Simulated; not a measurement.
# Simulated XPS, UPS and emission spectra of CBrF3, part 2 of 3

What would valence photoemission of CBrF3 look like, and what sets its shape?

DFT, PBE, plane-wave PAW, default files, scalar-relativistic (the session's first sound run).

So far: Starting point; Self-consistent run, DOS and bands.

### Step 2. Self-consistent run, DOS and bands (continued)

Valence density in the ac plane at fractional y = 0.110, with atoms of Br and F and C within 0.2 Å of it. It is the smooth field of the valence electrons, not physical close to the nuclei.

Values in units of 1e0 e/Å³, 12 rows by 16 columns, each cell a mean:
```
0.3 0.1 0.0 0.0 0.0 0.0 0.0 0.0 0.0 0.0 0.0 0.0 0.0 0.0 0.1 0.3
3.3 0.4 0.0 0.0 0.0 0.0 0.0 0.0 0.0 0.0 0.1 0.1 0.1 0.2 1.5 6.2
2.0 0.2 0.0 0.0 0.0 0.1 0.0 0.0 0.0 0.1 0.2 0.3 0.5 1.0 3.5 6.8
0.1 0.0 0.0 0.0 0.0 0.0 0.0 0.0 0.1 0.1 0.3 0.7 1.5 1.6 1.1 0.5
0.0 0.0 0.0 0.0 0.0 0.0 0.0 0.0 0.0 0.1 0.2 0.5 1.5 2.6 1.3 0.2
0.0 0.0 0.1 0.1 0.1 0.0 0.0 0.0 0.0 0.0 0.1 0.3 2.9 5.9 1.6 0.1
0.0 0.1 0.2 0.2 0.1 0.1 0.2 0.1 0.1 0.0 0.0 0.2 0.8 0.7 0.1 0.0
0.0 0.1 0.1 0.1 0.4 0.7 0.9 0.7 0.2 0.0 0.0 0.0 0.0 0.0 0.0 0.0
0.0 0.0 0.1 0.4 0.9 0.6 0.9 0.9 0.2 0.0 0.0 0.2 0.3 0.2 0.0 0.0
0.0 0.0 0.1 0.5 1.1 1.0 0.9 0.4 0.1 0.1 0.5 2.4 2.2 0.4 0.0 0.0
0.0 0.0 0.1 0.2 0.4 0.4 0.2 0.1 0.0 0.1 0.7 2.0 0.9 0.1 0.0 0.0
0.0 0.0 0.0 0.0 0.1 0.0 0.0 0.0 0.0 0.0 0.1 0.1 0.1 0.0 0.0 0.0
```
Columns run along a (8.0 Å), rows up along c (8.1 Å). Atoms in or near the plane, at fractional coordinates: Br at (0.35, 0.26), F at (0.96, 0.82), C at (0.80, 0.69).

The spectra weight each projected shell by its atomic cross section (Dirac–Hartree–Slater) and angular factor, for linear light with the analyser at 54.7° from the polarisation. Broadening, on top of any smearing of the DOS itself: a Gaussian of 0.15 eV and a Lorentzian of 0.2 eV plus 0.03 times the binding energy (full widths), Fermi edge at 77 K. Curves are cut 10 eV under the photon energy, above any shell that the free atom's threshold puts out of reach, or at the lower edge of the window: 11.2 eV at 21.2 eV, 27.4 eV at 100 eV, 27.4 eV at 600 eV, 27.4 eV at 1486.7 eV and 27.4 eV at 9251.7 eV. Dipole terms alone, which is rough above 3 keV; no background, satellites or final-state effects.

Share of each shell in the spectrum's area (%), by photon energy:

| shell | 21.2 eV | 100 eV | 600 eV | 1486.7 eV | 9251.7 eV |
| --- | --- | --- | --- | --- | --- |
| Br 4s | 0.0 | 1.5 | 7.7 | 14.6 | 41.4 |
| Br 4p | 30.7 | 1.8 | 17.2 | 27.2 | 25.2 |
| C 2s | 0.4 | 1.6 | 1.9 | 1.5 | 0.8 |
| C 2p | 6.9 | 2.1 | 0.4 | 0.1 | 0.0 |
| F 2s | 0.0 | 15.9 | 43.3 | 44.1 | 31.1 |
| F 2p | 62.1 | 77.0 | 29.6 | 12.4 | 1.5 |

At this level the gap is 5.18 eV on the path.

### Step 3. With PBEsol

This step: DFT, PBEsol, plane-wave PAW, default files, scalar-relativistic.

The run is repeated with PBEsol on the same cell, to see how much the levels hang on the functional.

File input.yaml:

```yaml
crystal:
  lattice:
    - [7.9616, 0.0, 0.0]
    - [0.0, 5.8533, 0.0]
    - [-3.0148630402, 0.0, 7.5675568613]
  atoms:
    - { symbol: Br, position: [0.6526, 0.6112, 0.2419] }
    - { symbol: Br, position: [0.3474, 0.1112, 0.2581] }
    - { symbol: Br, position: [0.3474, 0.3888, 0.7581] }
    - { symbol: Br, position: [0.6526, 0.8888, 0.7419] }
    - { symbol: F, position: [0.8255, 0.4452, 0.0408] }
    - { symbol: F, position: [0.1745, 0.9452, 0.4592] }
    - { symbol: F, position: [0.1745, 0.5548, 0.9592] }
    - { symbol: F, position: [0.8255, 0.0548, 0.5408] }
    - { symbol: F, position: [0.7244, 0.1859, 0.165] }
    - { symbol: F, position: [0.2756, 0.6859, 0.335] }
    - { symbol: F, position: [0.2756, 0.8141, 0.835] }
    - { symbol: F, position: [0.7244, 0.3141, 0.665] }
    - { symbol: F, position: [0.9601, 0.376, 0.3191] }
    - { symbol: F, position: [0.0399, 0.876, 0.1809] }
    - { symbol: F, position: [0.0399, 0.624, 0.6809] }
    - { symbol: F, position: [0.9601, 0.124, 0.8191] }
    - { symbol: C, position: [0.8023, 0.39, 0.1888] }
    - { symbol: C, position: [0.1977, 0.89, 0.3112] }
    - { symbol: C, position: [0.1977, 0.61, 0.8112] }
    - { symbol: C, position: [0.8023, 0.11, 0.6888] }
kpoints:
  mp_grid: { grid: [4, 4, 4] }
  band_path:
    path:
      - [0.0, 0.0, 0.0]
      - [0.0, 0.5, 0.0]
      - [0.0, 0.5, 0.5]
      - [0.0, 0.0, 0.5]
      - [0.0, 0.0, 0.0]
      - [-0.5, 0.0, 0.5]
      - [-0.5, 0.5, 0.5]
      - [0.0, 0.5, 0.0]
      - [-0.5, 0.5, 0.0]
      - [-0.5, 0.0, 0.0]
    npoints: 6
scf:
  occupations: { method: fermi_dirac, width: 0.02 }
  n_extra_bands: 40
hamiltonian:
  xc: pbesol
  pseudopotentials: { kind: paw }
output:
  forces: true
  stress: true
  dos:
    projected:
      site_lists:
        Br1: [0, 1, 2, 3]
        F5: [4, 5, 6, 7]
        F9: [8, 9, 10, 11]
        F13: [12, 13, 14, 15]
        C17: [16, 17, 18, 19]
    de: 0.05
    e_range: [-30, 12]
    nscf_kmesh: { grid: [6, 6, 6] }
  fatbands: true
```

Command:

```console
$ dft run input.yaml --threads 2 --pin off --max-ram 6144MiB --backend cpu --events-out ev --progress --plain --runs-dir out
```

Wall time 3.6 min (2 threads of Arm Neoverse V1, shared host); peak memory 1.5 GiB; 7.1 min of CPU time.

This step gave:

```yaml
free_energy: -21531.8022 eV
fermi_energy: 2.605 eV
pressure: 2.476 GPa
gap_on_the_k_mesh: 5.167 eV
gap_on_the_path: 5.157 eV
least_direct_gap_on_the_path: 5.211 eV
valence_top_on_path: 0.0097 eV
```

Electronic bands along the path, in eV, zero at the valence-band maximum; v1 is the highest filled band, c1 the lowest empty one:

| point | v4 | v3 | v2 | v1 | c1 | c2 | c3 | c4 |
| --- | --- | --- | --- | --- | --- | --- | --- | --- |
| Γ | -0.21 | -0.13 | -0.06 | -0.06 | 5.17 | 5.49 | 5.71 | 5.84 |
| halfway | -0.35 | -0.22 | -0.05 | -0.02 | 5.27 | 5.56 | 5.80 | 5.85 |
| Z | -0.32 | -0.32 | -0.03 | -0.03 | 5.56 | 5.56 | 5.77 | 5.77 |
| halfway | -0.34 | -0.34 | -0.07 | -0.07 | 5.56 | 5.56 | 5.74 | 5.74 |
| D | -0.32 | -0.32 | -0.15 | -0.15 | 5.56 | 5.56 | 5.71 | 5.71 |
| halfway | -0.25 | -0.25 | -0.11 | -0.11 | 5.38 | 5.38 | 5.84 | 5.84 |
| B | -0.18 | -0.18 | -0.07 | -0.07 | 5.30 | 5.30 | 5.83 | 5.83 |
| halfway | -0.17 | -0.15 | -0.12 | -0.03 | 5.20 | 5.42 | 5.76 | 5.84 |
| Γ | -0.21 | -0.13 | -0.06 | -0.06 | 5.17 | 5.49 | 5.71 | 5.84 |
| halfway | -0.18 | -0.12 | -0.12 | -0.04 | 5.25 | 5.47 | 5.82 | 5.84 |
| A | -0.16 | -0.16 | -0.07 | -0.07 | 5.39 | 5.39 | 5.87 | 5.87 |
| halfway | -0.23 | -0.23 | -0.09 | -0.09 | 5.39 | 5.39 | 5.81 | 5.81 |
| E | -0.27 | -0.27 | -0.11 | -0.11 | 5.46 | 5.46 | 5.66 | 5.66 |
| halfway | -0.31 | -0.31 | -0.06 | -0.06 | 5.51 | 5.51 | 5.72 | 5.72 |
| Z | -0.32 | -0.32 | -0.03 | -0.03 | 5.56 | 5.56 | 5.77 | 5.77 |
| halfway | -0.32 | -0.32 | -0.01 | -0.01 | 5.53 | 5.53 | 5.72 | 5.72 |
| C2 | -0.32 | -0.32 | -0.01 | -0.01 | 5.50 | 5.50 | 5.68 | 5.68 |
| halfway | -0.38 | -0.22 | -0.08 | 0.00 | 5.30 | 5.57 | 5.75 | 5.84 |
| Y2 | -0.27 | -0.12 | -0.10 | -0.08 | 5.27 | 5.56 | 5.82 | 5.86 |

Of the projections kept (Br s, Br p, F s, F p, C s, C p, not projected), the largest for each band there; the rest of the weight can lie on other orbitals:

| point | v4 | v3 | v2 | v1 | c1 | c2 | c3 | c4 |
| --- | --- | --- | --- | --- | --- | --- | --- | --- |
| Γ | Br p 0.92 | Br p 0.94 | Br p 0.96 | Br p 0.93 | Br p 0.40 | Br p 0.40 | Br p 0.31 | Br p 0.38 |
| Z | Br p 0.91 | Br p 0.91 | Br p 0.95 | Br p 0.95 | Br p 0.39 | Br p 0.39 | Br p 0.39 | Br p 0.39 |
| D | Br p 0.93 | Br p 0.93 | Br p 0.94 | Br p 0.94 | Br p 0.39 | Br p 0.39 | Br p 0.39 | Br p 0.39 |
| B | Br p 0.91 | Br p 0.91 | Br p 0.95 | Br p 0.95 | Br p 0.40 | Br p 0.40 | Br p 0.37 | Br p 0.37 |
| Γ | Br p 0.92 | Br p 0.94 | Br p 0.96 | Br p 0.93 | Br p 0.40 | Br p 0.40 | Br p 0.31 | Br p 0.38 |
| A | Br p 0.91 | Br p 0.91 | Br p 0.96 | Br p 0.96 | Br p 0.39 | Br p 0.39 | Br p 0.38 | Br p 0.38 |

The DOS has structure finer than the step of the table below, so its rows give means over 2 eV, whole bins alone (the curve runs from -27.4 to 13.6 eV). Peaks (eV: height): total -24.1: 67.3, -14.1: 68.3, -8.1: 66.1, -3.6: 72.7; F 2p -8.1: 46.4, -4.4: 38.3, -3.6: 69.7, -2.9: 44.5; Br 4p -2.4: 14.9, -0.5: 29.3, -0.1: 33.1, 5.8: 9.25; C 2p -24.1: 10.9, -14.1: 10.6, -8.1: 11.4, -7.2: 10.7; F 2s -26.7: 26.9, -24.3: 51.0, -24.1: 54.9, -10.4: 9.32.

The DOS by E, zero at the valence-band maximum; means over each step; values in states/eV/cell:

| E (eV) | total | F 2p | Br 4p | C 2p | F 2s | Br 4s | C 2s |
| --- | --- | --- | --- | --- | --- | --- | --- |
| -26 | 4.00 | 0.281 | 0.0253 | 0.119 | 2.68 | 0.00841 | 0.862 |
| -24 | 8.00 | 0.142 | 0.00169 | 1.33 | 6.49 | 5.3e-5 | 0.00152 |
| -22 | 0 | 0 | 0 | 0 | 0 | 0 | 0 |
| -20 | 0 | 0 | 0 | 0 | 0 | 0 | 0 |
| -18 | 0 | 0 | 0 | 0 | 0 | 0 | 0 |
| -16 | 0 | 0 | 0 | 0 | 0 | 0 | 0 |
| -14 | 4.00 | 0.167 | 0.0586 | 0.624 | 0.131 | 2.71 | 0.291 |
| -12 | 0 | 0 | 0 | 0 | 0 | 0 | 0 |
| -10 | 4.00 | 2.18 | 0.0519 | 0.0583 | 0.827 | 0.378 | 0.439 |
| -8 | 11.9 | 7.39 | 0.587 | 2.20 | 0.828 | 0.585 | 0.0741 |
| -6 | 0.149 | 0.0684 | 0.0210 | 0.0322 | 7.7e-4 | 0.0221 | 0.00264 |
| -4 | 16.4 | 15.8 | 0.393 | 0.0581 | 0.00995 | 0.00615 | 0.00531 |
| -2 | 7.64 | 5.68 | 1.59 | 0.172 | 0.00433 | 0.0490 | 0.0882 |
| 0 | 8.00 | 0.504 | 7.37 | 0.0736 | 0.0144 | 0.00833 | 0.00572 |
| 2 | 0 | 0 | 0 | 0 | 0 | 0 | 0 |
| 4 | 0 | 0 | 0 | 0 | 0 | 0 | 0 |
| 6 | 4.00 | 0.301 | 1.55 | 0.781 | 0.00536 | 0.189 | 0.668 |
| 8 | 4.72 | 0.497 | 0.0712 | 1.44 | 0.197 | 0.00577 | 0.166 |
| 10 | 10.9 | 1.31 | 0.160 | 2.97 | 0.399 | 0.0112 | 0.386 |
| 12 | 12.7 | 1.05 | 0.0557 | 1.10 | 0.241 | 0.0149 | 0.766 |

Side by side:

| quantity | this run | base run | difference |
| --- | --- | --- | --- |
| gap on the path (eV) | 5.1575 | 5.1807 | -0.0232 |
| least direct gap on the path (eV) | 5.211 | 5.2323 | -0.0213 |
| gap on the k-mesh (eV) | 5.1673 | 5.1902 | -0.0229 |

At this level the gap is 5.16 eV on the path.

### Step 4. With r²SCAN

This step: DFT, r2SCAN, plane-wave PAW, default files, scalar-relativistic.

The run is repeated with r²SCAN on the same cell, to see how much the levels hang on the functional.

input.yaml, as its differences from that of step 3:

```diff
@@ -45,3 +45,3 @@
 hamiltonian:
-  xc: pbesol
+  xc: r2scan
   pseudopotentials: { kind: paw }
```

Wall time 6 min (2 threads); peak memory 2.3 GiB; 12 min of CPU time.

Numbers from this step:

```yaml
free_energy: -21888.8289 eV
fermi_energy: 2.450 eV
pressure: 1.731 GPa
gap_on_the_k_mesh: 5.677 eV
share_of_occupied_states_in_no_projected_shell: 0.0073 of the occupied states in the window
gap_on_the_path: 5.667 eV
least_direct_gap_on_the_path: 5.718 eV
valence_top_on_path: 0.0096 eV
```

The electronic bands at the labelled points (eV, zero at the valence-band maximum; v1 is the highest filled band, c1 the lowest empty one):

| point | v4 | v3 | v2 | v1 | c1 | c2 |
| --- | --- | --- | --- | --- | --- | --- |
| Γ | -0.21 | -0.12 | -0.06 | -0.06 | 5.68 | 6.00 |
| halfway | -0.35 | -0.22 | -0.05 | -0.02 | 5.78 | 6.08 |
| Z | -0.32 | -0.32 | -0.02 | -0.02 | 6.08 | 6.08 |
| halfway | -0.33 | -0.33 | -0.07 | -0.07 | 6.08 | 6.08 |
| D | -0.31 | -0.31 | -0.15 | -0.15 | 6.08 | 6.08 |
| halfway | -0.25 | -0.25 | -0.11 | -0.11 | 5.89 | 5.89 |
| B | -0.18 | -0.18 | -0.07 | -0.07 | 5.81 | 5.81 |
| halfway | -0.17 | -0.15 | -0.12 | -0.03 | 5.71 | 5.94 |
| Γ | -0.21 | -0.12 | -0.06 | -0.06 | 5.68 | 6.00 |
| halfway | -0.19 | -0.12 | -0.12 | -0.03 | 5.76 | 5.98 |
| A | -0.16 | -0.16 | -0.07 | -0.07 | 5.91 | 5.91 |
| halfway | -0.23 | -0.23 | -0.09 | -0.09 | 5.92 | 5.92 |
| E | -0.27 | -0.27 | -0.11 | -0.11 | 6.00 | 6.00 |
| halfway | -0.31 | -0.31 | -0.06 | -0.06 | 6.04 | 6.04 |
| Z | -0.32 | -0.32 | -0.02 | -0.02 | 6.08 | 6.08 |
| halfway | -0.32 | -0.32 | -0.01 | -0.01 | 6.05 | 6.05 |
| C2 | -0.32 | -0.32 | 0.00 | 0.00 | 6.03 | 6.03 |
| halfway | -0.38 | -0.22 | -0.08 | 0.00 | 5.81 | 6.09 |
| Y2 | -0.27 | -0.12 | -0.10 | -0.08 | 5.77 | 6.08 |

Of the projections kept (Br s, Br p, F s, F p, C s, C p, not projected), the largest for each band there; the rest of the weight can lie on other orbitals:

| point | v4 | v3 | v2 | v1 | c1 | c2 |
| --- | --- | --- | --- | --- | --- | --- |
| Γ | Br p 0.92 | Br p 0.94 | Br p 0.96 | Br p 0.94 | Br p 0.40 | Br p 0.40 |
| Z | Br p 0.92 | Br p 0.92 | Br p 0.96 | Br p 0.96 | Br p 0.39 | Br p 0.39 |
| D | Br p 0.94 | Br p 0.94 | Br p 0.95 | Br p 0.95 | Br p 0.39 | Br p 0.39 |
| B | Br p 0.92 | Br p 0.92 | Br p 0.95 | Br p 0.95 | Br p 0.40 | Br p 0.40 |
| Γ | Br p 0.92 | Br p 0.94 | Br p 0.96 | Br p 0.94 | Br p 0.40 | Br p 0.40 |
| A | Br p 0.92 | Br p 0.92 | Br p 0.96 | Br p 0.96 | Br p 0.40 | Br p 0.40 |

Maxima picked by a test of local sharpness, so broad peaks and shoulders can be missing; peaks within 0.45 eV of a curve's cut are left out. Valence peaks, by row, the first 40 of 50 rows:

| photon energy (eV) | binding energy (eV) | height (% of the maximum within 13 eV) | main shell | its share (%) |
| --- | --- | --- | --- | --- |
| 21.2 | 8.336 | 39.49 | F 2p | 63.57 |
| 21.2 | 7.336 | 28.72 | F 2p | 36.14 |
| 21.2 | 4.786 | 32.65 | F 2p | 96.95 |
| 21.2 | 3.786 | 49.38 | F 2p | 89.73 |
| 21.2 | 3.086 | 31.54 | F 2p | 96.21 |
| 21.2 | 2.436 | 53.52 | Br 4p | 65.48 |
| 21.2 | 0.4362 | 100 | Br 4p | 97.12 |
| 21.2 | 0.0862 | 87.89 | Br 4p | 97.92 |
| 40.8 | 25.64 | 9.446 | F 2s | 61.64 |
| 40.8 | 14.59 | 6.406 | C 2p | 40.07 |
| 40.8 | 10.79 | 22.46 | F 2p | 82.88 |
| 40.8 | 8.336 | 65.89 | F 2p | 85.29 |
| 40.8 | 7.336 | 30.52 | F 2p | 76.12 |
| 40.8 | 4.786 | 71.06 | F 2p | 99.72 |
| 40.8 | 3.786 | 100 | F 2p | 99.2 |
| 40.8 | 3.086 | 68.15 | F 2p | 99.7 |
| 40.8 | 2.486 | 40.03 | F 2p | 84.73 |
| 40.8 | 0.4362 | 15.42 | Br 4p | 66.06 |
| 40.8 | 0.0862 | 12.39 | Br 4p | 72.89 |
| 400 | 25.64 | 113.1 | F 2s | 99.13 |
| 400 | 14.59 | 38.78 | Br 4s | 75.14 |
| 400 | 10.79 | 56.15 | F 2s | 47.46 |
| 400 | 8.336 | 85.91 | F 2p | 63.27 |
| 400 | 7.336 | 42.84 | F 2p | 52.45 |
| 400 | 4.786 | 69.7 | F 2p | 98.32 |
| 400 | 3.786 | 100 | F 2p | 95.94 |
| 400 | 3.086 | 66.8 | F 2p | 98.37 |
| 400 | 2.436 | 63.92 | F 2p | 51.17 |
| 400 | 0.4362 | 81.88 | Br 4p | 93.23 |
| 400 | 0.0862 | 71.1 | Br 4p | 95.15 |
| 1487 | 25.64 | 71.74 | F 2s | 99.79 |
| 1487 | 14.59 | 48.71 | Br 4s | 89.82 |
| 1487 | 10.79 | 31.17 | F 2s | 54.59 |
| 1487 | 8.336 | 27.11 | F 2s | 69.28 |
| 1487 | 7.336 | 28.43 | Br 4s | 53.55 |
| 1487 | 4.786 | 10.03 | F 2p | 87.37 |
| 1487 | 3.836 | 17.33 | F 2p | 69.37 |
| 1487 | 3.086 | 9.688 | F 2p | 86.75 |
| 1487 | 2.436 | 42.79 | Br 4p | 83.22 |
| 1487 | 0.4362 | 100 | Br 4p | 98.66 |

Spectra as before, but with a recipe of its own (widths, and in some runs the light), which changes peak heights and what is resolved: Gaussian 0.1 eV, Lorentzian 0.05 eV plus 0.03 times the binding energy, linear light, analyser at 0°, Fermi edge at 77 K; some photon energies differ too.

The two runs compared:

| quantity | this run | base run | difference |
| --- | --- | --- | --- |
| gap on the path (eV) | 5.6671 | 5.1807 | 0.486 |
| least direct gap on the path (eV) | 5.7181 | 5.2323 | 0.486 |
| gap on the k-mesh (eV) | 5.6767 | 5.1902 | 0.487 |

One result that differs is the gap on the path, 5.67 eV against 5.18 eV.

At this level the gap is 5.67 eV on the path.

(Continued in part 3 of 3.)

[Logs are printed without paths, hosts, clocks, repeated set-up lines and the standing remarks that a program may print on its own settings, such as how far it seeks lower states.]

[Hosts, paths, dates, database ids (printed as entryN), source tags and the programs' standing remarks are cut or masked in the printed files.]

[Maps of the electrostatic potential energy from the program leave out the sawtooth potential of an applied field or a dipole correction, so their vacuum need not be flat; work functions include it.]

[Peak lists hold at most the 14 tallest peaks of each spectrum; further lines can be left out.]
